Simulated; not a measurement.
# Te2Mo: what the settings do to the optical spectrum

Settings are changed, step by step, from a base run on Te2Mo.

Main program and level: unnamed code; DFT, PBE, plane-wave PAW, default files, scalar-relativistic, independent-particle optical response without local fields.

## Step 1: The structure

The cell holds 3 atoms: 2 Te and 1 Mo. Its edges and angles: a = 3.518 Å, b = 6.094 Å, c = 31.010 Å, α = 90.0°, β = 90.0°, γ = 30.0°. It derives from Te2Mo. One layer cut from layered Te2Mo. Vacuum lies along c. The height across the vacuum is the one that the program set for its solve, not the one typed.

## Step 2: Relaxation

The structure was built or cut out here, so it is relaxed before any spectrum is computed.

This step: DFT, PBE, plane-wave PAW, default files, scalar-relativistic, relaxation.

input.yaml reads:

```yaml
crystal:
  lattice:
    - [3.5182, 0.0, 0.0]
    - [5.2773, 3.04685058, 0.0]
    - [0.0, 0.0, 19.6051888]
  atoms:
    - { symbol: Te, position: [0.0, 0.0, 0.59194476] }
    - { symbol: Te, position: [0.0, 0.0, 0.40805524] }
    - { symbol: Mo, position: [0.0, 0.66666667, 0.5] }
  periodic: [true, true, false]
kpoints:
  mp_grid: { grid: [15, 15, 1] }
scf:
  occupations: { method: fermi_dirac, width: 0.05 }
hamiltonian:
  xc: pbe
  pseudopotentials: { kind: paw }
output:
  forces: true
  stress: true
relax:
  f_tol: 0.02
  max_steps: 50
  cell: {}
```

Started as:

```
$ dft run input.yaml --threads 4 --pin off --max-ram 8192MiB --backend cpu --events-out ev --progress --plain --runs-dir out
```

Numbers of over 12 decimals in the logs are rounded to 6 here.

Log:

```text
[...]
cell:  # Å, volume = 339.4217 Å³
    - [3.555093, -9.947280208534625e-17, 0.0]
    - [5.332640, 3.078801, 0.0]
    - [0.0, 0.0, 31.010378]
  atoms:
    - { symbol: Te, position: [0.0, -1.8503717214949375e-17, 0.374413] }
    - { symbol: Te, position: [0.0, -1.8503717214949375e-17, 0.257800] }
    - { symbol: Mo, position: [2.220446049250313e-16, 0.666667, 0.316107] }
[key lines of the parts left out:]
SCF converged after 7 iterations
Free energy (F): -18916.729450 eV
Fermi energy:    -4.325599 eV
P = ½ c Tr σ = -0.0094 N/m
```

Elapsed: 30 s, on 4 threads of Arm Neoverse V2, shared host; peak memory 0.75 GiB; 1.9 min of CPU time.

With the open boundary the program solves in a cell lengthened to 31.0 Å along the normal; volumes below are of that cell.

Step by step:

```
step  energy less that of the first step (eV)  largest force component (eV/Å)  volume (Å³)
   1                                   0.0000                          0.2624       332.41
   2                                   0.0156                          0.5823       340.03
   3                                  -0.0112                          0.0080       336.58
   4                                  -0.0121                          0.0305       340.11
   5                                  -0.0123                          0.0027       339.42
  6*                                  -0.0126                          0.0027       339.42
```

Relaxation steps marked * repeat the geometry before them on a plane-wave basis chosen anew for their cell, so energy and pressure can jump there. Relaxation step 2 was tried and not accepted.

The run keeps the 12 symmetry operations that it works with, so distortions that break them were not tested.

```csv
cell as run,before,after,change
a (Å),3.518,3.555,+1.0 %
b (Å),6.094,6.158,+1.0 %
```

The relaxed structure:

```cif
data_structure
_symmetry_space_group_name_H-M 'P 1'
_symmetry_Int_Tables_number 1
_cell_length_a 3.5551
_cell_length_b 6.1576
_cell_length_c 31.0104
_cell_angle_alpha 90.000
_cell_angle_beta 90.000
_cell_angle_gamma 30.000
_cell_volume 339.42
loop_
_atom_site_label
_atom_site_type_symbol
_atom_site_fract_x
_atom_site_fract_y
_atom_site_fract_z
_atom_site_occupancy
Te1 Te 0.00000 0.00000 0.37441 1
Te2 Te 0.00000 0.00000 0.25780 1
Mo3 Mo 0.00000 0.66667 0.31611 1
```

The relaxation ends with a largest force component of 0.0027 eV/Å.

## Step 3: Spectrum

The spectrum is a sum over vertical transitions between filled and empty bands at the fixed density, so many empty bands are needed.

This step: DFT, PBE, plane-wave PAW, default files, scalar-relativistic, independent-particle optical response without local fields.

input.yaml reads:

```yaml
crystal:
  lattice:
    - [3.5550930992, 0.0, 0.0]
    - [5.3326396489, 3.0788009368, 0.0]
    - [0.0, 0.0, 18.62]
  atoms:
    - { symbol: Te, position: [0.0, 0.0, 0.5971056178] }
    - { symbol: Te, position: [0.0, 0.0, 0.4028943822] }
    - { symbol: Mo, position: [0.0, 0.6666666667, 0.5] }
kpoints:
  mp_grid: { grid: [15, 15, 1] }
scf:
  occupations: { method: fixed }
hamiltonian:
  xc: pbe
  pseudopotentials: { kind: paw }
output:
  optics:
    e_range: [0, 20]
    de: 0.05
    sigma: 0.15
    nscf_kmesh: { grid: [27, 27, 1] }
    bands: { spectra_wanted_up_to: 20 }
```

Log:

```text
[...]
Crystal: 3 atoms, lattice volume = 203.804 Å³
Basis set: ecut = 420 eV, 3957 PW (Γ)
Bands: 28, of which v1, the nominal top of the filled ones, is band 23 counted from 1 (22 counted from 0)
[...]
k-points: 27 of 225 (time reversal used)
[...]
SCF 1 converged in 10 iterations: F = -18916.729527 eV  dr2 = 6.12e-12
[...]
SCF converged after 10 iterations
Free energy (F): -18916.729527 eV
[...]
Fermi energy:    1.451622 eV
[...]
(head of the table of spectra)
# eps_inf(xx yy zz) = 8.414026 8.414026 4.469963
# eps_inf_bands = all
# eps_inf_summed_bands(xx yy zz) = 8.386900 8.386900 4.443312
# eps_inf_completed(xx yy zz) = 8.414026 8.414026 4.469963
# k_sum = mesh_cells
# eps2_relative_error = 0.0048
# eps_inf_relative_error = 0.0037
# f_sum_n_eff(xx yy zz) = 32.401866 32.401866 32.399045 of n_electrons = 46.000000
# f_sum_n_eff_momentum_only(xx yy zz) = 20.029103 20.029103 20.003954
# n_bands = 96
# n_bands_set_by = photon_energy
# valid_up_to_ev = 26.169543
# evaluated_top_ev = 90.700000
# all_electron_strengths = true
# band_completion = completed
# lanczos_steps = 7
# wanted_up_to_ev = 20.000000
# change_inside_cells = 0.0012 (estimated)
```

Elapsed: 83 s, on 4 threads; peak memory 1.7 GiB; 5.4 min of CPU time.

This step gave:

* static polarisability along x: 10.99 Å
* onset (0.5 % absorbance, or the direct gap if higher): 1.078 eV
* strongest absorbance peak: 4.885 eV
* peak absorbance: 22.97 %
* least direct gap on the mesh: 1.078 eV
* bands summed: 96
* spectra valid up to: 26.17 eV
* program's estimate of the k-sum error in Im epsilon: 0.48 %
* electrons in the f-sum: 32.40

The absorbance of the free sheet, E ∥ x or y has structure finer than the step of the table below, so its rows give means over 0.5 eV, whole bins alone (the curve runs from 0 to 20 eV). Peaks (eV: height): 1.75: 16.1, 2.90: 22.0, 4.90: 22.9, 8.45: 20.9.

Table of absorbance of the free sheet, E ∥ x or y by photon energy; means over each step:

```
photon energy (eV)  absorbance of the free sheet, E ∥ x or y (%)
               0.5                                        2.2e-4
               1.0                                          1.47
               1.5                                          8.02
               2.0                                          11.6
               2.5                                          13.4
               3.0                                          21.0
               3.5                                          19.6
               4.0                                          15.3
               4.5                                          18.2
               5.0                                          18.6
               5.5                                          7.30
               6.0                                          6.53
               6.5                                          6.35
               7.0                                          6.19
               7.5                                          9.00
               8.0                                          13.6
               8.5                                          19.3
               9.0                                          15.2
               9.5                                          12.4
              10.0                                          9.79
              10.5                                          8.40
              11.0                                          8.74
              11.5                                          6.59
              12.0                                          7.65
              12.5                                          7.20
              13.0                                          6.12
              13.5                                          5.75
              14.0                                          4.80
              14.5                                          4.57
              15.0                                          3.98
              15.5                                          2.98
              16.0                                          2.67
              16.5                                          2.92
              17.0                                          2.63
              17.5                                          2.35
              18.0                                          2.09
              18.5                                          1.89
              19.0                                          1.91
              19.5                                          1.53
```

## Step 4: Scissors of 0.5 eV

A scissors shift moves all empty bands up rigidly, as a cheap stand-in for the quasiparticle correction.

Changes to input.yaml since step 3:

```diff
@@ -21,2 +21,3 @@
     sigma: 0.15
+    scissors: 0.5
     nscf_kmesh: { grid: [27, 27, 1] }
```

Log:

```text
[...]
Crystal: 3 atoms, lattice volume = 203.804 Å³
Basis set: ecut = 420 eV, 3957 PW (Γ)
Bands: 28, of which v1, the nominal top of the filled ones, is band 23 counted from 1 (22 counted from 0)
[...]
k-points: 27 of 225 (time reversal used)
[...]
SCF 1 converged in 10 iterations: F = -18916.729527 eV  dr2 = 6.12e-12
[...]
SCF converged after 10 iterations
Free energy (F): -18916.729527 eV
[...]
Fermi energy:    1.451622 eV
[...]
(head of the table of spectra)
# eps_inf(xx yy zz) = 7.205498 7.205498 4.151540
# eps_inf_bands = all
# eps_inf_summed_bands(xx yy zz) = 7.176870 7.176870 4.123743
# eps_inf_completed(xx yy zz) = 7.205498 7.205498 4.151540
# k_sum = mesh_cells
# eps2_relative_error = 0.0048
# eps_inf_relative_error = 0.0038
# f_sum_n_eff(xx yy zz) = 31.713907 31.713907 31.784419 of n_electrons = 46.000000
# f_sum_n_eff_momentum_only(xx yy zz) = 19.880027 19.880027 19.883164
# n_bands = 93
# n_bands_set_by = photon_energy
# valid_up_to_ev = 26.226668
# evaluated_top_ev = 90.450000
# all_electron_strengths = true
# band_completion = completed
# lanczos_steps = 7
# wanted_up_to_ev = 20.000000
# change_inside_cells = 0.0012 (estimated)
```

It took 73 s on 4 threads; peak memory 1.7 GiB; 4.8 min of CPU time.

Numbers from this step:

* static polarisability along x: 9.195 Å
* onset (0.5 % absorbance, or the direct gap if higher): 1.578 eV
* strongest absorbance peak: 3.410 eV
* peak absorbance: 24.68 %
* least direct gap on the mesh: 1.578 eV
* bands summed: 93
* spectra valid up to: 26.23 eV
* electrons in the f-sum: 31.71

The absorbance of the free sheet has structure finer than the step of the table below, so its rows give means over 0.5 eV, whole bins alone (the curve runs from 0 to 20 eV). Peaks (eV: height): base run 1.75: 16.1, 2.90: 22.0, 4.90: 22.9, 8.45: 20.9; scissors of 0.5 eV 2.25: 19.7, 3.40: 24.7, 5.40: 24.6, 8.95: 21.8.

The runs together. Table of absorbance of the free sheet by photon energy; means over each step:

| photon energy (eV) | base run (%) | scissors of 0.5 eV (%) |
| --- | --- | --- |
| 0.5 | 2.2e-4 | 0 |
| 1.0 | 1.47 | 3.6e-4 |
| 1.5 | 8.02 | 2.09 |
| 2.0 | 11.6 | 10.2 |
| 2.5 | 13.4 | 14.0 |
| 3.0 | 21.0 | 15.6 |
| 3.5 | 19.6 | 23.5 |
| 4.0 | 15.3 | 21.7 |
| 4.5 | 18.2 | 16.8 |
| 5.0 | 18.6 | 19.7 |
| 5.5 | 7.30 | 20.0 |
| 6.0 | 6.53 | 7.90 |
| 6.5 | 6.35 | 7.03 |
| 7.0 | 6.19 | 6.80 |
| 7.5 | 9.00 | 6.60 |
| 8.0 | 13.6 | 9.54 |
| 8.5 | 19.3 | 14.3 |
| 9.0 | 15.2 | 20.2 |
| 9.5 | 12.4 | 15.9 |
| 10.0 | 9.79 | 13.0 |
| 10.5 | 8.40 | 10.2 |
| 11.0 | 8.74 | 8.76 |
| 11.5 | 6.59 | 9.10 |
| 12.0 | 7.65 | 6.86 |
| 12.5 | 7.20 | 7.94 |
| 13.0 | 6.12 | 7.46 |
| 13.5 | 5.75 | 6.34 |
| 14.0 | 4.80 | 5.94 |
| 14.5 | 4.57 | 4.97 |
| 15.0 | 3.98 | 4.71 |
| 15.5 | 2.98 | 4.10 |
| 16.0 | 2.67 | 3.08 |
| 16.5 | 2.92 | 2.75 |
| 17.0 | 2.63 | 3.00 |
| 17.5 | 2.35 | 2.70 |
| 18.0 | 2.09 | 2.41 |
| 18.5 | 1.89 | 2.15 |
| 19.0 | 1.91 | 1.94 |
| 19.5 | 1.53 | 1.96 |

The static polarisability goes from 11.0 to 9.19 Å, the least direct gap goes from 1.08 to 1.58 eV, the onset goes from 1.08 to 1.58 eV and the strongest peak, at 4.88 eV before, now lies at 3.41 eV, at about the same cost.

## Step 5: Outcome

| Quantity | Value |
| --- | --- |
| static polarisability along x | 11.0 Å |
| onset (0.5 % absorbance, or the direct gap if higher) | 1.08 eV |
| strongest absorbance peak | 4.88 eV |
| peak absorbance | 23.0 % |

**Reading.** The static polarisability moves in “scissors of 0.5 eV” (-16 %). Lines 0.15 eV wide carry a tail of absorption under the direct gap, past the threshold already at 0.96 eV. Excitons and phonon-assisted transitions are missing, and so are local fields; PBE gaps are as a rule too small, which pulls the onset down and the polarisability up. In the base run ε includes the program's bounded estimate of what the bands above those summed add. Spin-orbit coupling is left out although heavy atoms are present. In the base run the cell is 18.6 Å high, and the in-plane polarisability is (ε − 1) times that height over 4π; a run in another cell uses its own height. Besides steps told in other documents, this task had 1 step that the program refused or didn't finish; those not told in a step above aren't shown.

[Logs are printed without paths, hosts, clocks, repeated set-up lines and the standing remarks that a program may print on its own settings, such as how far it seeks lower states.]

[Hosts, paths, dates, database ids (printed as entryN), source tags and the programs' standing remarks are cut or masked in the printed files.]
